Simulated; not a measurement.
# Tuning the hybrid under G0W0: Ga2O3 (C2/m)

Aim: G0W0 for Ga2O3 (C2/m) as the exact-exchange fraction of the start is raised.

Method: G0W0 on a series of starts, plane waves, PAW.

**The experiments to reproduce.**

- Gap 4.5 eV: optical absorption edge from ellipsometry; spectroscopic ellipsometry; film (oxidised 75 nm GaSe layer, annealed at 800 C in oxygen) on Al2O3 (“Thin Ga2O3 Layers by Thermal Oxidation of van der Waals GaSe Nanostructures for Ultraviolet Photon Sensing”, 2024, pmc:11320379).

- Gap 5.01 eV: direct optical gap from Tauc plot, film annealed at 700 C; UV-Vis transmission and reflection, Tauc plot; film (80 nm PE-ALD film on sapphire, annealed in O2 at 700 C for 15 min) on sapphire (“Investigation of Ga2O3-Based Deep Ultraviolet Photodetectors Using Plasma-Enhanced Atomic Layer Deposition System”, 2020, pmc:7662978).

- Gap 4.88 eV: optical direct gap from Tauc plot; optical transmission, Tauc plot; film (as-deposited 50 nm PLD film, (-201) oriented) on c-plane sapphire (“beta-phase (AlxGa1-x)2O3 thin film with Al composition more than 70%”, 2020, arxiv:2005.05799).

- Gap 4.65 eV: direct optical gap from Tauc extrapolation, as-deposited; optical transmittance, Tauc plot; film (polycrystalline sputtered film, about 164 nm, on sapphire, not annealed) on Al2O3 (0006) (“Effects of Post Annealing on Electrical Performance of Polycrystalline Ga2O3 Photodetector on Sapphire”, 2020, pmc:7206477).

- Gap 4.6 eV: optical gap, direct-transition analysis, x = 0.0; diffuse reflectance, Tauc plot; 300 K; powder (solid-state synthesised powder, 1400 C in air) (“Photoelectric Studies as the Key to Understanding the Nonradiative Processes in Chromium Activated NIR Materials”, 2024, pmc:11328124).

This is a selection; 6 further reports are not listed.

This is a report of a sequence of runs, with most program output left out.

In doubt: masses and optical values from hybrid runs of this build are listed as unsure, which bears on the screening that GW takes from such a start.

## 1. Starting point

It takes space group C2/m (No. 12, monoclinic). The conventional cell has a = 12.214 Å, b = 3.037 Å, c = 5.798 Å, α = 90.00°, β = 103.83°, γ = 90.00°. Ga has 4 O at 1.83 to 1.86 Å nearest. Nearest to Ga lie 6 O at 1.94 to 2.07 Å. O has 3 Ga at 1.83 to 1.94 Å nearest. O has 4 Ga at 1.86 to 2.07 Å nearest. O has 3 Ga at 1.83 to 1.94 Å nearest. Farther neighbours and most contacts between anions are not listed.

The cell and positions come from the Crystallography Open Database and are kept as given unless a step says otherwise.

## 2. Start PBE

Now the one-shot GW correction: screening in the RPA, then the self-energy of the levels asked for. This step takes PAW set soft_1 files.

This step: G0W0 on PBE, plane waves, PAW; PAW set soft_1.

input.yaml reads:

```yaml
crystal:
  lattice:
    - [6.107, -1.51855, 0.0]
    - [6.107, 1.51855, 0.0]
    - [-1.3859888959, 0.0, 5.630008738]
  atoms:
    - { symbol: Ga, position: [0.0905, 0.0905, 0.7946] }
    - { symbol: Ga, position: [0.9095, 0.9095, 0.2054] }
    - { symbol: Ga, position: [0.65866, 0.65866, 0.31402] }
    - { symbol: Ga, position: [0.34134, 0.34134, 0.68598] }
    - { symbol: O, position: [0.1645, 0.1645, 0.1098] }
    - { symbol: O, position: [0.8355, 0.8355, 0.8902] }
    - { symbol: O, position: [0.1733, 0.1733, 0.5632] }
    - { symbol: O, position: [0.8267, 0.8267, 0.4368] }
    - { symbol: O, position: [0.4959, 0.4959, 0.2566] }
    - { symbol: O, position: [0.5041, 0.5041, 0.7434] }
kpoints:
  mp_grid: { grid: [4, 4, 2] }
hamiltonian:
  xc: pbe
  pseudopotentials: { kind: paw, paw: { folder: soft_1 } }
scf:
  occupations: { method: fixed }
gw:
  n_empty_bands: 435
  ecut_chi: 150.0
  qp_bands: [v3, c3]
  qp_kpoints: band_edges
  screening: { model: contour_deformation }
```

Started as:

```console
dft run input.yaml --threads 2 --pin off --max-ram 73728MiB --backend cuda --events-out ev --progress --plain --runs-dir out --devices 1 --max-vram 13GiB
```

The job ended after 24 s (1 × NVIDIA H100 80GB HBM3 (shared by 6 runs) with 2 threads of AMD EPYC 7R13 (Zen 3), shared host; peak memory 1.8 GiB).

This step gave:

```
bands summed                                 : 479
RPA ε∞ on this mesh (eigenvalues)            : 3.953, 4.176, 4.408
plane waves in the screening matrix          : 435
q-points in the mesh                         : 32
G0W0 gap on the mesh                         : 4.211 eV
k of the valence top                         : -0.5, -0.5, -0.5
k of the conduction bottom                   : 0, 0, 0
starting gap on the mesh                     : 2.443 eV
Z at the valence top                         : 0.7601
Z at the conduction bottom                   : 0.8263
least direct G0W0 gap on the computed points : 4.237 eV
```

The gap on the mesh goes from 2.44 eV to 4.21 eV, a correction of +1.77 eV. Between the two edge states, bare exchange in place of the xc potential would open the gap by 10.34 eV, and correlation takes back 8.58 eV.

## 3. Start PBE with 20 % exact exchange

The share of exact exchange in the start is moved, to follow start and result together. These starts are built on PBE, whatever the semilocal base run was.

This step: G0W0 on PBE (exact-exchange fraction 0.2), plane waves, PAW; PAW set soft_1.

Changes to input.yaml since step 2:

```diff
@@ -19,3 +19,3 @@
 hamiltonian:
-  xc: pbe
+  xc: { exchange: pbe, correlation: pbe, exx: { coeff: 0.2 } }
   pseudopotentials: { kind: paw, paw: { folder: soft_1 } }
```

Run time: 74 s. Hardware: 1 × NVIDIA H100 80GB HBM3 (shared by 6 runs) with 2 threads; peak memory 2.2 GiB.

Numbers from this step:

* bands summed: 479
* RPA ε∞ on this mesh (eigenvalues): 3.129, 3.311, 3.329
* plane waves in the screening matrix: 435
* q-points in the mesh: 32
* G0W0 gap on the mesh: 5.163 eV
* k of the valence top: -0.5, -0.5, -0.5
* k of the conduction bottom: 0, 0, 0
* starting gap on the mesh: 4.470 eV
* Z at the valence top: 0.8003
* Z at the conduction bottom: 0.8573
* least direct G0W0 gap on the computed points: 5.175 eV

Against the run with 4×4×2 mesh, 435 empty bands, screening to 150 eV, PAW set soft_1 files on PBE, the gap moves by +0.95 eV, while the start moved by +2.03 eV.

## 4. Start PBE with 35 % exact exchange

This step: G0W0 on PBE (exact-exchange fraction 0.35), plane waves, PAW; PAW set soft_1.

Changes to input.yaml since step 3:

```diff
@@ -19,3 +19,3 @@
 hamiltonian:
-  xc: { exchange: pbe, correlation: pbe, exx: { coeff: 0.2 } }
+  xc: { exchange: pbe, correlation: pbe, exx: { coeff: 0.35 } }
   pseudopotentials: { kind: paw, paw: { folder: soft_1 } }
```

It took 88 s on 1 × NVIDIA H100 80GB HBM3 (shared by 6 runs) with 2 threads; peak memory 2.2 GiB; 1.8 min of CPU time.

This step gave:

- bands summed: 479
- RPA ε∞ on this mesh (eigenvalues): 2.776, 2.903, 2.919
- plane waves in the screening matrix: 435
- G0W0 gap on the mesh: 5.775 eV
- k of the valence top: -0.5, -0.5, -0.5
- k of the conduction bottom: 0, 0, 0
- starting gap on the mesh: 6.056 eV
- least direct G0W0 gap on the computed points: 5.781 eV

Against the run with 4×4×2 mesh, 435 empty bands, screening to 150 eV, PAW set soft_1 files on PBE with 20 % exact exchange, the gap moves by +0.61 eV, while the start moved by +1.59 eV.

## 5. Start PBE with 50 % exact exchange

This step: G0W0 on PBE (exact-exchange fraction 0.5), plane waves, PAW; PAW set soft_1.

Changes to input.yaml since step 4:

```diff
@@ -19,3 +19,3 @@
 hamiltonian:
-  xc: { exchange: pbe, correlation: pbe, exx: { coeff: 0.35 } }
+  xc: { exchange: pbe, correlation: pbe, exx: { coeff: 0.5 } }
   pseudopotentials: { kind: paw, paw: { folder: soft_1 } }
```

Run time: 83 s. Hardware: 1 × NVIDIA H100 80GB HBM3 (shared by 6 runs) with 2 threads; peak memory 2.2 GiB; 99 s of CPU time.

This step gave:

| Item | Value |
| --- | --- |
| bands summed | 479 |
| RPA ε∞ on this mesh (eigenvalues) | 2.523, 2.610, 2.638 |
| plane waves in the screening matrix | 435 |
| G0W0 gap on the mesh | 6.324 eV |
| k of the valence top | -0.5, -0.5, -0.5 |
| k of the conduction bottom | 0, 0, 0 |
| starting gap on the mesh | 7.674 eV |
| least direct G0W0 gap on the computed points | 6.328 eV |

Against the run with 4×4×2 mesh, 435 empty bands, screening to 150 eV, PAW set soft_1 files on PBE with 35 % exact exchange, the gap moves by +0.55 eV, while the start moved by +1.62 eV.

## 6. Start PBE with 60 % exact exchange

This step: G0W0 on PBE (exact-exchange fraction 0.6), plane waves, PAW; PAW set soft_1.

Changes to input.yaml since step 5:

```diff
@@ -19,3 +19,3 @@
 hamiltonian:
-  xc: { exchange: pbe, correlation: pbe, exx: { coeff: 0.5 } }
+  xc: { exchange: pbe, correlation: pbe, exx: { coeff: 0.6 } }
   pseudopotentials: { kind: paw, paw: { folder: soft_1 } }
```

It took 98 s on 1 × NVIDIA H100 80GB HBM3 (shared by 6 runs) with 2 threads; peak memory 2.2 GiB.

This step gave:

```
bands summed                                 : 479
RPA ε∞ on this mesh (eigenvalues)            : 2.390, 2.460, 2.490
plane waves in the screening matrix          : 435
G0W0 gap on the mesh                         : 6.661 eV
k of the valence top                         : -0.5, -0.5, -0.5
k of the conduction bottom                   : 0, 0, 0
starting gap on the mesh                     : 8.772 eV
least direct G0W0 gap on the computed points : 6.665 eV
```

Against the run with 4×4×2 mesh, 435 empty bands, screening to 150 eV, PAW set soft_1 files on PBE with 50 % exact exchange, the gap moves by +0.34 eV, while the start moved by +1.10 eV.

## 7. Start PBE with 90 % exact exchange

This step: G0W0 on PBE (exact-exchange fraction 0.9), plane waves, PAW; PAW set soft_1.

Changes to input.yaml since step 6:

```diff
@@ -19,3 +19,3 @@
 hamiltonian:
-  xc: { exchange: pbe, correlation: pbe, exx: { coeff: 0.6 } }
+  xc: { exchange: pbe, correlation: pbe, exx: { coeff: 0.9 } }
   pseudopotentials: { kind: paw, paw: { folder: soft_1 } }
```

Wall time 77 s (1 × NVIDIA H100 80GB HBM3 (shared by 6 runs) with 2 threads); peak memory 2.2 GiB; 84 s of CPU time.

This step gave:

| Item | Value |
| --- | --- |
| bands summed | 479 |
| RPA ε∞ on this mesh (eigenvalues) | 2.098, 2.136, 2.166 |
| plane waves in the screening matrix | 435 |
| G0W0 gap on the mesh | 7.559 eV |
| k of the valence top | -0.5, -0.5, -0.5 |
| k of the conduction bottom | 0, 0, 0 |
| starting gap on the mesh | 12.13 eV |
| least direct G0W0 gap on the computed points | 7.569 eV |

Against the run with 4×4×2 mesh, 435 empty bands, screening to 150 eV, PAW set soft_1 files on PBE with 60 % exact exchange, the gap moves by +0.90 eV, while the start moved by +3.36 eV.

## 8. Start Hartree-Fock

This step: G0W0 on Hartree-Fock, plane waves, PAW; PAW set soft_1.

Changes to input.yaml since step 7:

```diff
@@ -19,3 +19,3 @@
 hamiltonian:
-  xc: { exchange: pbe, correlation: pbe, exx: { coeff: 0.9 } }
+  xc: hf
   pseudopotentials: { kind: paw, paw: { folder: soft_1 } }
```

Elapsed: 73 s, on 1 × NVIDIA H100 80GB HBM3 (shared by 6 runs) with 2 threads; peak memory 2.2 GiB.

Numbers from this step:

```
bands summed                                 : 479
RPA ε∞ on this mesh (eigenvalues)            : 2.004, 2.037, 2.065
plane waves in the screening matrix          : 435
G0W0 gap on the mesh                         : 7.755 eV
k of the valence top                         : -0.5, -0.5, -0.5
k of the conduction bottom                   : 0, 0, 0
starting gap on the mesh                     : 13.49 eV
least direct G0W0 gap on the computed points : 7.774 eV
```

Against the run with 4×4×2 mesh, 435 empty bands, screening to 150 eV, PAW set soft_1 files on PBE with 90 % exact exchange, the gap moves by +0.20 eV, while the start moved by +1.36 eV.

## 9. The series

All with 4×4×2 mesh, 435 empty bands, screening to 150 eV, PAW set soft_1 files. The hybrids mix exact exchange into PBE; the row at zero is PBE, and that at one is Hartree-Fock, without correlation. Times are wall times on 1 × NVIDIA H100 80GB HBM3 (shared by 6 runs) with 2 threads of AMD EPYC 7R13 (Zen 3), shared host, good to a factor of about two.

| exact-exchange fraction | starting gap (eV) | G0W0 gap (eV) | shift (eV) | mean RPA ε∞ | time |
| --- | --- | --- | --- | --- | --- |
| 0 | 2.44 | 4.21 | +1.77 | 4.18 | 24 s |
| 0.2 | 4.47 | 5.16 | +0.69 | 3.26 | 74 s |
| 0.35 | 6.06 | 5.77 | −0.28 | 2.87 | 88 s |
| 0.5 | 7.67 | 6.32 | −1.35 | 2.59 | 83 s |
| 0.6 | 8.77 | 6.66 | −2.11 | 2.45 | 98 s |
| 0.9 | 12.13 | 7.56 | −4.57 | 2.13 | 77 s |
| 1 | 13.49 | 7.76 | −5.74 | 2.04 | 73 s |

How the two edges are built up, in eV (the quasiparticle level is the starting level plus Σx plus Σc less Vxc):

| run | edge | start | Σx | Σc | Vxc | Z | QP |
| --- | --- | --- | --- | --- | --- | --- | --- |
| PBE | valence top | 8.19 | -27.20 | 4.92 | -21.31 | 0.76 | 7.23 |
| PBE | conduction bottom | 10.63 | -12.25 | -3.65 | -16.71 | 0.83 | 11.44 |
| Hartree-Fock | valence top | 2.51 | -27.36 | 2.98 | -27.35 | 0.89 | 5.48 |
| Hartree-Fock | conduction bottom | 16.07 | -9.81 | -2.86 | -9.84 | 0.92 | 13.23 |

For a hybrid start, Vxc holds its share of exact exchange. Where G0W0 reorders the edges (Hartree-Fock), the two states listed lie further apart at the start than the starting gap.

## 10. Results

```json
{
 "PBE": "start 2.44 eV, G0W0 4.21 eV",
 "PBE with 20 % exact exchange": "start 4.47 eV, G0W0 5.16 eV",
 "PBE with 35 % exact exchange": "start 6.06 eV, G0W0 5.77 eV",
 "PBE with 50 % exact exchange": "start 7.67 eV, G0W0 6.32 eV",
 "PBE with 60 % exact exchange": "start 8.77 eV, G0W0 6.66 eV",
 "PBE with 90 % exact exchange": "start 12.13 eV, G0W0 7.56 eV",
 "Hartree-Fock": "start 13.49 eV, G0W0 7.76 eV",
 "known limits": "not at the basis limit; no spin-orbit coupling; coarse k mesh"
}
```

What this shows: From 0 to 1 the starting gap changes by +11.05 eV and the G0W0 gap by +3.54 eV, while the mean ε∞ goes from 4.18 to 2.04. The correction changes sign near 0.31, where start and G0W0 agree at about 5.60 eV; one over ε∞ there is 0.34. Against experiment, by G0W0@PBE: the gap of 4.21 eV lies −0.29 eV from the measured 4.5 eV (optical, on Al2O3, 2024); the direct gap of 4.24 eV lies −0.77 eV from the measured 5.01 eV (direct, on sapphire, 2020); the direct gap of 4.24 eV lies −0.64 eV from the measured 4.88 eV (direct, on c-plane sapphire, 2020); the direct gap of 4.24 eV lies −0.41 eV from the measured 4.65 eV (direct, on Al2O3 (0006), 2020); the direct gap of 4.24 eV lies −0.36 eV from the measured 4.6 eV (direct, 300 K, 2024). An exciton line or allowed optical edge lies below the quasiparticle gap by the binding energy; a forbidden edge can push the onset above it. The fundamental gap at the top of the series is 7.76 eV. These are gaps on a coarse mesh. The calculation has static nuclei and no excitons; a measured gap holds zero-point and thermal motion, which mostly lowers it. Against the values above the computed gap that would widen the miss. Too strong a screening could explain it: the start's gap is only 2.44 eV, the mesh is coarse, and one shot does not repair that. Bands and cutoff are finite, so the gap is not at the basis limit. The miss can reach some tenths of an eV and take either sign; the mesh is an error of its own. The 4×4×2 mesh is coarse for this cell (its supercell is 12 Å along the shortest edge). The RPA ε∞ on it, from the PBE start, is 3.95, 4.18 and 4.41; such meshes misread the long-range screening, most where the gap is narrow. The program warns that the mesh is coarse for exact exchange, which bears on the hybrid start's gap. The many-body steps are scalar-relativistic: spin-orbit coupling is not in them.

[Paths, hosts, dates, memory and timing lines, banners, echoed tables and standing remarks are left out of the program output.]

[Logs are printed without paths, hosts, clocks, repeated set-up lines and the standing remarks that a program may print on its own settings, such as how far it seeks lower states.]

[Runs of the session that timed out or met a known fault of the program may be left out.]

[Cells called generated may have been cut or substituted from an entry of the Crystallography Open Database or the Materials Project.]

[Hosts, paths, dates, database ids (printed as entryN), source tags and the programs' standing remarks are cut or masked in the printed files.]
